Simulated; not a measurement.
## The valence band of AgI as photoemission sees it

What would valence photoemission of AgI look like, and what sets its shape? Spin–orbit coupling is left out of the bands throughout.

Main program and level: unnamed code; DFT, LDA, plane-wave PAW, default files, scalar-relativistic, in the first sound run; inputs show where later runs differ.

The database entry behind the starting cell differs from later determinations by our own check (about 0.3 % short), so it need not match the best structure at ambient conditions.

### 1. The starting structure

Symmetry: F-43m, No. 216, cubic system. Conventional cell: a = 6.473 Å, b = 6.473 Å, c = 6.473 Å, α = 90.00°, β = 90.00°, γ = 90.00°. I has 4 Ag at 2.80 Å nearest. Nearest to Ag lie 4 I at 2.80 Å. Farther neighbours and most contacts between anions are not listed.

### 2. The base run

The base run gives the projected DOS, from which the spectra are built. The DOS is taken on a denser mesh than the density.

File input.yaml:

```yaml
crystal:
  lattice:
    - [0.0, 3.2365, 3.2365]
    - [3.2365, 0.0, 3.2365]
    - [3.2365, 3.2365, 0.0]
  atoms:
    - { symbol: I, position: [0.75, 0.75, 0.75] }
    - { symbol: Ag, position: [0.0, 0.0, 0.0] }
kpoints:
  mp_grid: { grid: [8, 8, 8] }
  band_path:
    path:
      - [[0.0, 0.0, 0.0], [-0.5, -0.5, 0.0], [-0.375, -0.375, 0.25]]
      - [[-0.375, 0.0, 0.375], [0.0, 0.0, 0.0], [0.0, 0.0, 0.5], [-0.5, -0.25, 0.25], [-0.5, -0.5, 0.0]]
    npoints: 15
scf:
  occupations: { method: fermi_dirac, width: 0.02 }
  n_extra_bands: 8
hamiltonian:
  xc: lda
  pseudopotentials: { kind: paw }
output:
  forces: true
  stress: true
  dos:
    projected: true
    de: 0.05
    e_range: [-36, 12]
    nscf_kmesh: { grid: [14, 14, 14] }
  fatbands: true
```

Started as:

```
$ dft run input.yaml --threads 2 --pin off --max-ram 4096MiB --backend cpu --events-out ev --progress --plain --runs-dir out
```

Numbers of over 12 decimals in the logs are rounded to 6 here.

The log of the run:

```text
scf.n_extra_bands = 8 over 18 filled bands (N_el = 36.0): the run solves 26 bands
Engine: dft, aarch64-unknown-linux-gnu
Pseudopotentials: kind: paw
Pseudopotential: I, paw, valence charge 17, recommended cutoff 420 eV (normal), I.paw
Pseudopotential: Ag, paw, valence charge 19, recommended cutoff 420 eV (normal), Ag.paw
Functional definition: SPW92
  exchange = slater_x
  correlation = pw_c
Crystal: 2 atoms, lattice volume = 67.804 Å³
Basis set: ecut = 420 eV, 1363 PW (Γ)
Bands: 26, of which v1, the nominal top of the filled ones, is band 18 counted from 1 (17 counted from 0)
Symmetry: 24 space group operations
Space group: F-43m (ITA 216), of the structure as read, at distance tolerance 4.1e-5 Å
k-points: 29 of 512 (time reversal used)
Non-local potential: I, projectors of the file, l = 0: 2, l = 1: 2, l = 2: 2, l = 3: 2
Non-local potential: Ag, projectors of the file, l = 0: 3, l = 1: 2, l = 2: 2, l = 3: 1
PAW form: soft (Blöchl's): semilocal exchange-correlation on the pseudo side does not see the compensation charge
PAW frozen core: I, regenerated for the run's functional, and the local potential with it (the file was generated under x = pbe(κ = 0.804, μ = 0.219515), c = pbe(β = 0.066725))
PAW frozen core: Ag, regenerated for the run's functional, and the local potential with it (the file was generated under x = pbe(κ = 0.804, μ = 0.219515), c = pbe(β = 0.066725))
PAW one-centre angular grid: I, 590 points (default); XC on 64 Gauss nodes
PAW one-centre angular grid: Ag, 590 points (default); XC on 64 Gauss nodes
Initial density: superposition of atomic densities (neutral atoms: chi_scale 0, normalization atom), corrected by the library's trained network
Initial wavefunctions: pseudopotential atomic-orbital guess
Functional: x = slater, c = lda
SCF iter   1: F=—  HF=-14814.291177 eV  |F-HF|=—  |Δ(HF+E_count)|=         —  Δρ=7.32e-3  dr2=2.87e-2  ethr=1.77e-3  ⟨swp⟩=6.4  Hψ=3817  notcnv=0  defer=2
preconditioner: auto → none  [insulator: Δε(μ)=0.977 eV  Ē_g=12.088 eV  σ=0.020 eV  W_gap=1.00  n_scr=14 (ndim 8)  ℏωp=19.1 eV  f_vac=0.216  D(μ)=0.00/eV (n_scr^D=0)  ε∞_Penn≈3.5]
SCF iter   2: F=—  HF=-14814.283921 eV  |F-HF|=—  |Δ(HF+E_count)|=   7.26e-3  Δρ=3.55e-3  dr2=5.52e-3  ethr=7.98e-5  ⟨swp⟩=2.9  Hψ=1676  notcnv=0  defer=89
SCF iter   3: F=—  HF=-14814.282605 eV  |F-HF|=—  |Δ(HF+E_count)|=   1.32e-3  Δρ=1.60e-3  dr2=8.13e-4  ethr=1.53e-5  ⟨swp⟩=2.1  Hψ=1276  notcnv=0  defer=89
SCF iter   4: F=—  HF=-14814.282492 eV  |F-HF|=—  |Δ(HF+E_count)|=   1.13e-4  Δρ=5.38e-4  dr2=9.38e-5  ethr=2.26e-6  ⟨swp⟩=2.0  Hψ=813  notcnv=0  defer=89
SCF iter   5: F=—  HF=-14814.282480 eV  |F-HF|=—  |Δ(HF+E_count)|=   1.18e-5  Δρ=5.83e-5  dr2=1.41e-6  ethr=2.61e-7  ⟨swp⟩=1.9  Hψ=900  notcnv=0  defer=89
SCF iter   6: F=-14814.282480 eV  HF=-14814.282480 eV  |F-HF|=2.21e-8  |Δ(HF+E_count)|=   7.40e-8  Δρ=9.57e-6  dr2=3.88e-8  ethr=2.78e-10  ⟨swp⟩=8.8  Hψ=4252  notcnv=0
SCF 1 converged in 6 iterations: F = -14814.282480 eV  dr2 = 3.88e-8
  greatest PAW one-centre occupation: 1.002 electrons in one spin orbital (limit 2), on the Ag atom at site 1 (counted from 0), in its partial waves of l = 0
NSCF: frozen V_eff on 92 k-points
NSCF: frozen V_eff on 104 k-points
SCF converged after 6 iterations
Free energy (F): -14814.282480 eV
Harris-Foulkes:  -14814.282480 eV  (|F-HF|=2.21e-8)
Internal energy: -14814.282480 eV  (E = F + TS)
E sigma→0 (E₀):  -14814.282480 eV
Fermi energy:    7.169082 eV
--- Per-component energies (eV) ---
  E_band       = -787.083796
  E_kinetic    = 717.802691
  E_local      = -5497.291012  (includes V_loc(G=0)·N_el)
  E_nonlocal   = 3.385576
  E_hartree    = 2593.577125
  E_xc         = -309.389888
  E_vxc        = -361.226332  (∫ρ·V_xc dr)
  E_paw        = -8432.864634  (= ΣΔE_a)
  E_vpaw       = -836.925274  (= ΣTr[D̂ρ^β])
  E_aug_tail   = 0.000291  (compensation charges beyond the density's cutoff)
  E_ewald      = -3891.008651
  E_core_change = 1.506023  (= ΣΔE_core)
  E_smearing   = -0.000000  (= −TS)
  E_closure    = 0.000000  (closes the sum)
  Σ components = -14814.282480   (vs F -14814.282480, Δ=0.00e0)
--- Forces (eV/Å), atoms counted from 1 ---
  atom   1  I      0.00000000    -0.00000000    -0.00000000
  atom   2  Ag    -0.00000000     0.00000000    -0.00000000
  max |Σ_I F_I| component: 3.47e-18 eV/Å
--- Stress (GPa, compression-positive) ---
       -2.071951       0.000000      -0.000000
        0.000000      -2.071951       0.000000
       -0.000000       0.000000      -2.071951
  P = ⅓ Tr σ = -2.0720 GPa (-20.720 kbar)
--- Band table (eV; the first three rows and the last of 29) ---
  k-point 0: bands = [... 14 lower, 3.4838, 6.6306, 6.6306, 6.6306, 7.6852, 12.2711, 12.2711, 12.2711, ... 4 higher]
  k-point 1: bands = [... 14 lower, 3.4797, 5.8879, 6.5162, 6.5162, 8.3564, 12.0237, 12.4475, 12.4475, ... 4 higher]
  k-point 2: bands = [... 14 lower, 3.4799, 4.8482, 6.2512, 6.2512, 9.0147, 12.1625, 12.7365, 12.7365, ... 4 higher]
  k-point 28: bands = [... 14 lower, 3.7059, 3.8067, 4.4012, 4.9422, 11.2906, 11.6796, 12.8531, 13.5229, ... 4 higher]
```

Elapsed: 12 s, on 2 threads of Arm Neoverse V2, shared host; peak memory 0.36 GiB.

The column dr2 measures how far the density is from self-consistency, as an energy; F and HF (Harris–Foulkes) agree once it is small.

Numbers from this step:

| Property | Result |
| --- | --- |
| free energy | -14814.2825 eV |
| Fermi energy | 7.169 eV |
| symmetry operations | 24 |
| pressure | -2.072 GPa |
| gap on the k-mesh | 1.055 eV |
| zero of energy | valence-band maximum |
| share of occupied states in no projected shell | 0.0079 of the occupied states in the window |
| gap on the path | 1.055 eV |
| least direct gap on the path | 1.055 eV |
| valence top on path | 0 eV |

Electronic bands along the path, in eV, zero at the valence-band maximum; v1 is the highest filled band, c1 the lowest empty one:

| point | v4 | v3 | v2 | v1 | c1 | c2 | c3 | c4 |
| --- | --- | --- | --- | --- | --- | --- | --- | --- |
| Γ | -3.15 | 0.00 | 0.00 | 0.00 | 1.05 | 5.64 | 5.64 | 5.64 |
| 0.47 of the way | -3.11 | -1.45 | -0.85 | -0.85 | 3.06 | 4.22 | 6.95 | 6.95 |
| X | -3.03 | -2.68 | -1.84 | -1.84 | 3.39 | 3.70 | 8.28 | 9.51 |
| 0.53 of the way | -2.98 | -2.83 | -1.96 | -1.72 | 3.58 | 4.06 | 7.91 | 8.81 |
| U | -3.11 | -2.87 | -2.08 | -1.47 | 3.76 | 4.86 | 7.49 | 7.97 |
| jump to K | -3.11 | -2.87 | -2.08 | -1.47 | 3.76 | 4.86 | 7.49 | 7.97 |
| 0.53 of the way | -3.12 | -1.82 | -1.07 | -0.35 | 2.96 | 5.27 | 6.02 | 6.22 |
| Γ | -3.15 | 0.00 | 0.00 | 0.00 | 1.05 | 5.64 | 5.64 | 5.64 |
| 0.47 of the way | -3.15 | -1.65 | -0.34 | -0.34 | 2.33 | 5.46 | 6.08 | 6.08 |
| L | -3.12 | -3.00 | -0.74 | -0.74 | 2.54 | 6.13 | 6.13 | 6.97 |
| 0.47 of the way | -3.11 | -2.91 | -1.54 | -1.09 | 3.62 | 5.30 | 6.41 | 7.35 |
| W | -2.92 | -2.82 | -2.23 | -1.69 | 4.66 | 5.05 | 6.22 | 6.89 |
| 0.53 of the way | -2.96 | -2.84 | -2.00 | -1.76 | 3.90 | 4.06 | 7.69 | 8.00 |
| X | -3.03 | -2.68 | -1.84 | -1.84 | 3.39 | 3.70 | 8.28 | 9.51 |

Of the projections kept (I s, I p, Ag s, Ag d, not projected), the largest for each band there; the rest of the weight can lie on other orbitals:

```
point         v4         v3         v2        v1                  c1                  c2                  c3                  c4
    Γ  Ag d 1.00   I p 0.69   I p 0.69  I p 0.69           Ag s 0.80  not projected 1.00  not projected 1.00  not projected 1.00
    X  Ag d 0.96  Ag d 0.72   I p 0.63  I p 0.63  not projected 0.99           Ag s 0.46  not projected 0.71  not projected 0.99
    U  Ag d 1.00  Ag d 0.95  Ag d 0.49  I p 0.64  not projected 0.58  not projected 0.55  not projected 0.90  not projected 0.99
    K  Ag d 1.00  Ag d 0.95  Ag d 0.49  I p 0.64  not projected 0.58  not projected 0.55  not projected 0.90  not projected 0.99
    Γ  Ag d 1.00   I p 0.69   I p 0.69  I p 0.69           Ag s 0.80  not projected 1.00  not projected 1.00  not projected 1.00
    L  Ag d 1.00  Ag d 0.97   I p 0.67  I p 0.67           Ag s 0.60  not projected 0.99  not projected 0.99  not projected 0.88
```

The DOS has structure finer than the step of the table below, so its rows give means over 1 eV, whole bins alone (the curve runs from -14.4 to 10.1 eV). Peaks (eV: height): total -12.6: 10.8, -4.1: 14.2, -3.1: 30.1; Ag 4d -4.1: 8.53, -3.1: 29.7; I 5p -4.1: 5.23, -0.8: 1.71; I 5s -12.6: 10.1; Ag 5s -12.6: 0.367, -4.3: 0.744, -3.1: 0.126, 3.8: 0.946.

* holds the states left over by the projection beside any projected weight of its own. The DOS by E, zero at the valence-band maximum; means over each step; values in states/eV/cell:

| E (eV) | total | Ag 4d | I 5p | I 5s | Ag 5s | Ag 5p* |
| --- | --- | --- | --- | --- | --- | --- |
| -13 | 1.91 | 0.0372 | 0.00112 | 1.76 | 0.107 | 0.00110 |
| -12 | 0.0917 | 0.00245 | 9.5e-6 | 0.0886 | 4.6e-4 | 6.4e-5 |
| -11 | 0 | 0 | 0 | 0 | 0 | 0 |
| -10 | 0 | 0 | 0 | 0 | 0 | 0 |
| -9 | 0 | 0 | 0 | 0 | 0 | 0 |
| -8 | 0 | 0 | 0 | 0 | 0 | 0 |
| -7 | 0 | 0 | 0 | 0 | 0 | 0 |
| -6 | 0 | 0 | 0 | 0 | 0 | 0 |
| -5 | 0.278 | 0.0982 | 0.141 | 4.2e-4 | 0.0375 | 9.0e-4 |
| -4 | 5.72 | 2.99 | 2.40 | 0.00413 | 0.305 | 0.0252 |
| -3 | 5.24 | 4.95 | 0.161 | 0.0315 | 0.0631 | 0.0256 |
| -2 | 1.96 | 0.907 | 0.917 | 0.0240 | 0.0638 | 0.0433 |
| -1 | 2.45 | 0.846 | 1.51 | 0.0102 | 0.0308 | 0.0526 |
| 0 | 0.354 | 0.112 | 0.236 | 6.5e-4 | 0.00210 | 0.00450 |
| 1 | 0.00649 | 1.1e-4 | 7.4e-4 | 9.9e-4 | 0.00457 | 7.4e-5 |
| 2 | 0.119 | 0.00139 | 0.0224 | 0.0130 | 0.0777 | 0.00481 |
| 3 | 0.760 | 0.00414 | 0.149 | 0.0395 | 0.447 | 0.121 |
| 4 | 1.47 | 0.0104 | 0.244 | 0.0183 | 0.571 | 0.625 |
| 5 | 1.35 | 0.00635 | 0.0705 | 0.00179 | 0.111 | 1.16 |
| 6 | 1.99 | 0.00662 | 0.0358 | 0.00135 | 0.0370 | 1.91 |
| 7 | 1.47 | 0.00477 | 0.0280 | 0.00111 | 0.0467 | 1.39 |
| 8 | 1.04 | 0.00276 | 0.0154 | 4.0e-4 | 0.0287 | 0.996 |
| 9 | 1.86 | 0.00316 | 0.0143 | 7.3e-4 | 0.0202 | 1.83 |

This run's widths, added to any smearing of the DOS itself: Gaussian 0.1 eV, Lorentzian 0.1 eV plus 0.08 an eV of depth. Intensity against binding energy, zero at the valence-band maximum; values in % of the maximum within 13 eV:

| binding energy (eV) | 40.8 eV | 100 eV | 1486.7 eV | 8047.8 eV |
| --- | --- | --- | --- | --- |
| -1 | 0.542 | 0.608 | 0.671 | 1.14 |
| 0 | 2.05 | 2.39 | 2.92 | 6.15 |
| 1 | 14.9 | 17.6 | 22.1 | 49.1 |
| 2 | 17.1 | 19.0 | 21.5 | 36.8 |
| 3 | 81.4 | 81.7 | 81.8 | 63.6 |
| 4 | 48.3 | 52.4 | 58.4 | 90.2 |
| 5 | 5.83 | 6.51 | 7.28 | 12.4 |
| 6 | 1.45 | 1.65 | 1.77 | 3.04 |
| 7 | 0.683 | 0.853 | 0.878 | 1.81 |
| 8 | 0.407 | 0.611 | 0.588 | 1.63 |
| 9 | 0.278 | 0.578 | 0.505 | 2.01 |
| 10 | 0.216 | 0.752 | 0.589 | 3.24 |
| 11 | 0.209 | 1.49 | 1.06 | 7.33 |
| 12 | 0.394 | 5.67 | 3.86 | 29.7 |
| 13 | 0.562 | 9.66 | 6.53 | 51.0 |
| 14 | 0.169 | 2.05 | 1.41 | 10.6 |

Maxima picked by a test of local sharpness, so broad peaks and shoulders can be missing; peaks within 0.45 eV of a curve's cut are left out. Valence peaks, by row:

```csv
photon energy (eV),binding energy (eV),height (% of the maximum within 13 eV),main shell,its share (%)
40.8,4.107,51.73,Ag 4d,94.71
40.8,3.107,100,Ag 4d,99.64
40.8,1.607,18.04,Ag 4d,91.41
100,12.66,12.88,I 5s,95.04
100,4.107,56.39,Ag 4d,85.97
100,3.107,100,Ag 4d,98.6
100,1.607,20.62,Ag 4d,79.14
1487,12.66,8.704,I 5s,93.62
1487,4.107,63.02,Ag 4d,76.36
1487,3.107,100,Ag 4d,97.86
1487,1.557,24.69,Ag 4d,65.14
8048,12.66,68.07,I 5s,97.95
8048,4.157,100,I 5p,62.86
8048,3.107,75.03,Ag 4d,85.81
8048,1.357,50.23,I 5p,76.05
```

Shapes are the site's partial DOS without matrix elements, which overweights lines from ligand s bands. Table of intensity, Ag L-beta2 by emission energy less the core level's binding energy, zero at the valence-band maximum; read off at these points:

| emission energy less the core level's binding energy (eV) | intensity, Ag L-beta2 (% of the unpolarised maximum) |
| --- | --- |
| -14.00 | 2.25 |
| -13.50 | 2.52 |
| -13.00 | 2.81 |
| -12.50 | 3.08 |
| -12.00 | 3.36 |
| -11.50 | 3.66 |
| -11.00 | 4.04 |
| -10.50 | 4.53 |
| -10.00 | 5.15 |
| -9.50 | 5.95 |
| -9.00 | 6.99 |
| -8.50 | 8.33 |
| -8.00 | 10.1 |
| -7.50 | 12.6 |
| -7.00 | 16.0 |
| -6.50 | 20.9 |
| -6.00 | 28.3 |
| -5.50 | 39.0 |
| -5.00 | 54.0 |
| -4.50 | 71.7 |
| -4.00 | 88.1 |
| -3.50 | 98.4 |
| -3.23 | 100.0 |
| -3.00 | 98.6 |
| -2.50 | 88.5 |
| -2.00 | 73.9 |
| -1.50 | 59.9 |
| -1.00 | 47.7 |
| -0.50 | 36.9 |
| 0.00 | 27.8 |
| 0.50 | 20.7 |
| 1.00 | 15.6 |

Recipe: projected DOS times atomic cross section and asymmetry factor (linear light, 30° from the polarisation), occupied states only, Fermi edge at 300 K, a Lorentzian width of 0.1 eV growing by 0.08 eV per eV of binding energy, and a resolution of 0.1 eV. Curves are cut 10 eV under the photon energy, above any shell that the free atom's threshold puts out of reach, or at the lower edge of the window: 14.5 eV at 40.8 eV, 14.5 eV at 100 eV, 14.5 eV at 1486.7 eV and 14.5 eV at 8047.8 eV. A star in tables and legends marks shells that hold the states left over by the projection (0.8 % of the filled ones), a stand-in for orbitals that the files don't project on. Matrix elements of the solid and inelastic losses aren't modelled, nor non-dipole terms, which matter above 3 keV.

Share of each shell in the spectrum's area (%), by photon energy:

```csv
shell,40.8 eV,100 eV,1486.7 eV,8047.8 eV
I 5s,0.4,12.6,8.1,34.1
I 5p,4.0,8.2,16.7,37.7
Ag 5s,0.1,1.3,0.7,3.0
Ag 4d,95.5,77.9,74.4,25.2
```

Cross sections used, in Mb an electron:

```csv
shell,40.8 eV,100 eV,1486.7 eV,8047.8 eV
I 5s,0.050,0.046,9.6e-4,3.8e-5
I 5p,0.19,0.024,7.5e-4,1.8e-5
Ag 5s,0.022,0.015,2.7e-4,1.0e-5
Ag 4d,3.6,0.054,0.0021,8.3e-6
```

At this level the gap is 1.05 eV on the path.

### 3. A hybrid functional

This step: DFT, HSE06, plane-wave PAW, default files, scalar-relativistic.

Exact exchange corrects much of the semilocal gap error, at a far higher cost.

input.yaml, the sections that differ from step 2:

```yaml
kpoints:
  mp_grid: { grid: [6, 6, 6] }
hamiltonian:
  xc: hse06
  pseudopotentials: { kind: paw }
output:
  forces: true
  dos:
    projected: true
    de: 0.05
    e_range: [-36, 12]
    method: { smearing: { sigma: 0.15, scheme: gaussian } }
# crystal, scf: as in step 2
```

The log of the run:

```text
[...]
Crystal: 2 atoms, lattice volume = 67.804 Å³
Basis set: ecut = 420 eV, 1363 PW (Γ), exchange–correlation on 64×64×64 points (8 copies of the dense FFT grid, shifted against one another)
Bands: 26, of which v1, the nominal top of the filled ones, is band 18 counted from 1 (17 counted from 0)
Symmetry: 24 space group operations
[...]
k-points: 16 of 216 (time reversal used)
[...]
SCF iter   1: F=—  HF=-15103.973516 eV  |F-HF|=—  |Δ(HF+E_count)|=         —  Δρ=1.33e-3  dr2=1.48e-3  ethr=1.77e-3  ⟨swp⟩=11.6  Hψ=2064  notcnv=0
[...]
SCF iter   2: F=-15103.973604 eV  HF=-15103.973521 eV  |F-HF|=8.32e-5  |Δ(HF+E_count)|=   4.53e-6  Δρ=3.49e-4  dr2=6.62e-5  ethr=1.81e-7  ⟨swp⟩=3.1  Hψ=1968  notcnv=0  defer=2
SCF 1 stopped early in 2 iterations: F = -15103.973604 eV  dr2 = 6.62e-5
[...]
Exchange kernel: α = 0.2500, screened, ω = 0.2079 Å⁻¹, Wigner–Seitz truncation, v(0) = 1046.9002 eV·Å³, q-mesh 6×6×6, nearest image of the exchange supercell L = 27.46 Å, pair-density grid 18×18×18, without the augmentation charges, whose exchange is taken in its separable form by FFT convolution over the k-point mesh (sized by the pseudopotential files, 25×25×25 at the most), smooth part of the exact exchange by density-matrix convolution
Frozen-core exchange: fock
SCF iter   1: F=—  HF=-15112.143333 eV  |F-HF|=—  |Δ(HF+E_count)|=         —  Δρ=7.66e-3  dr2=4.63e-2  ethr=1.84e-6  ⟨swp⟩=6.6  Hψ=1853  notcnv=0
[...]
SCF iter   6: F=-15112.137855 eV  HF=-15112.137856 eV  |F-HF|=2.25e-7  |Δ(HF+E_count)|=   2.47e-5  Δρ=3.15e-5  dr2=3.68e-6  ethr=2.29e-7  ⟨swp⟩=3.0  Hψ=832  notcnv=0
SCF 2 stopped early in 6 iterations: F = -15112.137855 eV  dr2 = 3.68e-6
[...]
hybrid outer 1: dexx = +8.326e-3 eV, tail = 2.79e-5 eV
[...]
Frozen-core exchange: fock
SCF iter   1: F=—  HF=-15112.137879 eV  |F-HF|=—  |Δ(HF+E_count)|=         —  Δρ=4.29e-5  dr2=9.09e-7  ethr=3.88e-7  ⟨swp⟩=5.1  Hψ=1077  notcnv=0
[...]
SCF iter   2: F=-15112.137879 eV  HF=-15112.137879 eV  |F-HF|=1.20e-8  |Δ(HF+E_count)|=   1.15e-7  Δρ=1.50e-5  dr2=8.80e-8  ethr=1.96e-9  ⟨swp⟩=3.4  Hψ=939  notcnv=0
SCF 3 converged in 2 iterations: F = -15112.137879 eV  dr2 = 8.80e-8
  Residual-converged pass: ⟨swp⟩=3.0  Hψ=881  notcnv=0  max |occ|·‖R‖ = 6.3e-6 eV (tolerance 6.7e-6 eV)  dr2=8.83e-8  dr2_onsite=1.28e-8  max |Δocc| = 0.0e0
hybrid outer 2: dexx = +2.732e-7 eV, tail = 2.18e-7 eV, Δε = 3.05e-3 eV (about 3.28e-4 eV left of the loop's levels)
hybrid SCF converged: 2 outer / 8 inner (+2 warm-up), last move |dexx| = 2.73e-7 eV, tail = 2.18e-7 eV
Stability not checked: this state was not tested for a lower state beside it, because the functional holds exact exchange (a hybrid, or Hartree-Fock), whose exchange loop this test does not read (fock_operator; see scf.lower_state_search)
Free energy (F): -15112.137879 eV
Frozen-core exchange: fock
[...]
Internal energy: -15112.137879 eV  (E = F + TS)
E sigma→0 (E₀):  -15112.137879 eV
Fermi energy:    7.477795 eV
[...]
--- Band table (eV; the first three rows and the last of 16) ---
  k-point 0: bands = [... 14 lower, 2.4197, 6.2215, 6.2215, 6.2215, 8.7120, 13.1404, 13.1404, 13.1404, ... 4 higher]
  k-point 1: bands = [... 14 lower, 2.4147, 5.1311, 6.0171, 6.0171, 9.5882, 12.8650, 13.4416, 13.4416, ... 4 higher]
  k-point 2: bands = [... 14 lower, 2.4262, 3.5352, 5.6263, 5.6263, 10.1482, 13.6705, 13.6705, 13.6897, ... 4 higher]
  k-point 15: bands = [... 14 lower, 2.7003, 2.9345, 4.0119, 4.3210, 11.7782, 11.9676, 14.7820, 14.8470, ... 4 higher]
```

Run time: 18 s. Hardware: 2 threads; peak memory 2.2 GiB.

Numbers from this step:

```
free energy                                    : -15112.1379 eV
Fermi energy                                   : 7.478 eV
gap on the k-mesh                              : 2.491 eV
share of occupied states in no projected shell : 0.0062 of the occupied states in the window
```

This run's widths, added to any smearing of the DOS itself: Gaussian 0.6 eV, Lorentzian 0.2 eV plus 0.05 an eV of depth. Intensity against binding energy, zero at the valence-band maximum; values in % of the maximum within 13 eV:

```
binding energy (eV)  100 eV  1253.6 eV  1486.7 eV  5414.7 eV
                 -1   0.911       1.05       1.09       1.72
                  0    4.45       5.91       6.32       12.2
                  1    18.8       25.3       27.1       54.0
                  2    20.6       25.5       27.0       48.3
                  3    33.8       34.7       35.2       39.3
                  4    95.1       96.0       96.2       90.2
                  5    54.6       57.9       58.8       67.7
                  6    5.61       5.86       5.95       6.91
                  7    2.01       2.05       2.09       2.61
                  8    1.15       1.13       1.16       1.71
                  9   0.869      0.793      0.827       1.54
                 10   0.852      0.695      0.744       1.87
                 11    1.18      0.837      0.928       3.13
                 12    2.83       1.78       2.04       8.47
                 13    15.1       9.02       10.5       47.3
                 14    11.3       6.75       7.85       35.5
                 15    2.18       1.35       1.55       6.66
```

Spectra as before, but with a recipe of its own (widths, and in some runs the light), which changes peak heights and what is resolved: Gaussian 0.6 eV, Lorentzian 0.2 eV plus 0.05 times the binding energy, linear light, analyser at 0°, Fermi edge at 20 K; some photon energies differ too.

Side by side:

```csv
quantity,this run,base run,difference
gap on the k-mesh (eV),2.4905,1.0546,1.44
```

The two runs differ clearly in the gap on the k-mesh: 2.49 eV against 1.05 eV.

(Part 1 of 3 ends here.)

[Logs are printed without paths, hosts, clocks, repeated set-up lines and the standing remarks that a program may print on its own settings, such as how far it seeks lower states.]

[Hosts, paths, dates, database ids (printed as entryN), source tags and the programs' standing remarks are cut or masked in the printed files.]

[Maps of the electrostatic potential energy from the program leave out the sawtooth potential of an applied field or a dipole correction, so their vacuum need not be flat; work functions include it.]

[Peak lists hold at most the 14 tallest peaks of each spectrum; further lines can be left out.]
